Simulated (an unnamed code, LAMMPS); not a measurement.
# Amorphous Zn24Cd12Se15S21 (72 atoms), the geometry as built

72 atoms (24 Zn, 12 Cd, 15 Se, 21 S) placed at random at 4.74 g/cm³, melted at 2500 K for 10 ps at fixed volume with the Stillinger-Weber II-VI potential (Zhou et al., Phys. Rev. B 88, 085309 (2013)). Quenched from 2500 K to 300 K at 500 K/ps and fixed volume, held 5 ps.

Calculated values (unnamed code, Kohn-Sham DFT, PBE, PAW (set soft_2, large core), plane waves; cutoff 420 eV, Γ point, gaussian smearing of 0.05 eV; density 4.74 g/cm³) for the geometry as built.

Cell vectors (Å):

```
11.871 0.000 0.000
0.000 11.871 0.000
0.000 0.000 11.871
```

Positions in Å, forces in eV/Å:

```csv
atom,x,y,z,fx,fy,fz
Zn1,9.998,9.756,3.567,0.096,0.480,0.627
Zn2,0.575,9.776,0.956,0.862,-0.975,0.261
Zn3,11.250,7.085,4.181,0.719,0.865,0.696
Zn4,3.029,3.685,8.266,-0.200,-0.134,0.783
Zn5,4.360,3.055,4.655,-0.196,0.356,-0.759
Zn6,2.583,5.413,2.279,-0.114,-0.318,0.029
Zn7,6.191,8.445,5.656,0.386,0.296,-0.182
Zn8,5.540,6.650,4.037,-0.430,-0.075,0.055
Zn9,6.430,0.454,3.281,0.392,-0.383,-0.629
Zn10,9.737,10.024,11.267,-0.227,0.168,-0.483
Zn11,1.066,9.559,6.530,-1.045,0.439,-0.229
Zn12,4.625,2.800,0.374,-0.268,-0.560,0.321
Zn13,10.414,8.251,8.837,-0.046,0.029,-0.577
Zn14,4.191,8.606,0.278,-0.098,0.100,-0.006
Zn15,6.708,10.656,10.694,-0.016,0.339,0.167
Zn16,1.960,0.533,4.227,-0.884,-0.459,-0.393
Zn17,2.311,6.190,6.315,-0.166,0.198,0.350
Zn18,3.234,8.867,3.686,-0.524,0.002,0.200
Zn19,7.590,8.434,2.264,0.192,-0.459,-0.355
Zn20,5.413,4.832,7.679,0.188,0.673,-0.186
Zn21,8.247,10.656,6.836,0.619,0.147,0.138
Zn22,4.816,8.572,8.203,-0.217,0.117,0.093
Zn23,8.348,6.343,5.921,0.345,0.240,-0.003
Zn24,7.973,2.631,6.076,0.735,-0.758,-0.419
Cd25,7.095,6.559,10.616,-0.481,0.034,-0.179
Cd26,2.881,11.741,10.193,-0.344,0.124,0.174
Cd27,9.859,1.613,2.052,0.719,-0.069,0.055
Cd28,1.564,6.706,10.187,-0.217,0.316,-0.189
Cd29,10.312,6.059,0.950,-0.223,0.178,0.085
Cd30,10.703,4.469,8.621,-0.317,0.435,-0.361
Cd31,7.903,4.006,2.309,0.279,-0.367,-0.102
Cd32,11.609,3.323,4.744,-0.196,-0.368,-0.240
Cd33,11.838,1.282,7.531,-0.483,-0.707,-0.280
Cd34,4.888,0.622,7.185,-0.462,0.107,0.250
Cd35,0.900,2.978,11.573,0.144,-0.683,-0.113
Cd36,7.812,2.583,10.225,0.348,-0.425,0.093
Se37,6.067,10.956,5.499,0.073,-0.205,-0.033
Se38,6.481,2.662,7.950,-0.139,0.029,0.386
Se39,0.881,5.398,0.418,0.456,0.405,0.907
Se40,5.706,0.583,0.775,0.480,-0.269,0.138
Se41,10.932,2.294,9.829,-0.177,-0.639,0.296
Se42,9.660,6.289,10.205,-0.048,-0.186,0.047
Se43,0.864,10.803,8.704,0.075,0.614,-0.642
Se44,1.148,5.453,4.354,-0.247,-0.163,-0.516
Se45,3.181,8.499,6.216,0.734,-0.183,-0.031
Se46,2.567,2.081,6.337,0.416,-0.594,-0.356
Se47,8.950,0.532,11.596,-0.325,-0.623,-0.221
Se48,4.045,7.249,10.092,0.492,-0.279,0.199
Se49,0.773,2.104,2.371,-1.166,-0.269,0.533
Se50,6.620,4.175,0.051,0.035,0.606,-0.688
Se51,3.754,11.162,3.056,0.311,0.302,0.481
S52,2.798,10.567,0.591,-0.456,-0.495,-0.003
S53,8.352,9.505,8.990,0.607,0.755,0.344
S54,6.629,2.630,4.077,0.069,-0.238,0.688
S55,3.122,2.386,10.407,0.055,0.404,-0.075
S56,6.569,8.687,0.131,-0.139,0.222,0.769
S57,4.060,7.207,2.277,0.247,-0.190,0.101
S58,3.445,3.235,2.417,0.447,0.432,-0.153
S59,7.696,6.211,3.396,0.254,0.854,0.420
S60,6.763,6.860,7.863,-0.506,-0.436,-0.652
S61,8.955,8.721,5.518,-0.721,-0.528,-0.748
S62,9.821,8.692,1.417,0.022,0.038,-0.018
S63,8.765,11.711,3.398,-0.522,-0.353,-0.305
S64,1.204,5.208,8.213,1.279,-0.041,-0.462
S65,4.439,5.182,5.564,-0.038,0.083,-0.064
S66,0.956,8.587,3.020,-0.781,0.227,-0.685
S67,0.278,9.003,10.455,-0.770,0.294,0.455
S68,0.072,10.917,4.784,0.769,0.253,0.664
S69,11.560,7.645,6.651,-0.217,0.265,0.860
S70,9.638,4.267,6.327,-0.456,0.741,-0.747
S71,9.524,0.698,6.138,-0.003,0.521,0.662
S72,4.893,10.782,9.128,1.019,-0.263,-0.243
```

The quench rate of 500 K/ps is many orders above laboratory rates, so the cell is likely richer in defects and strain than a real sample. The force components of 0.44 eV/Å r.m.s. hold both thermal displacement and the mismatch between the potential that made the cell and DFT. The network of bonds at the start is that of the classical potential that made the cell, and needn't be the one that DFT or experiment would give. Only the Γ point is sampled, in a cell whose shortest periodic width is 12 Å, which is coarse for a cell with partly filled levels.

The r.m.s. force component is 0.444 eV/Å; the longest force, 1.36 eV/Å, acts on S64.

Measured cost: 35 s on 4 threads of AMD EPYC 9R45 (Zen 5), shared host (unnamed code, SCF and DOS, PBE, Zn8Cd4Se5S7, 72 atoms, k-mesh 1×1×1, cutoff 420 eV).

[Logs are printed without paths, hosts, clocks, repeated set-up lines and the standing remarks that a program may print on its own settings, such as how far it seeks lower states.]

[Hosts, paths, dates, database ids (printed as entryN), source tags and the programs' standing remarks are cut or masked in the printed files.]
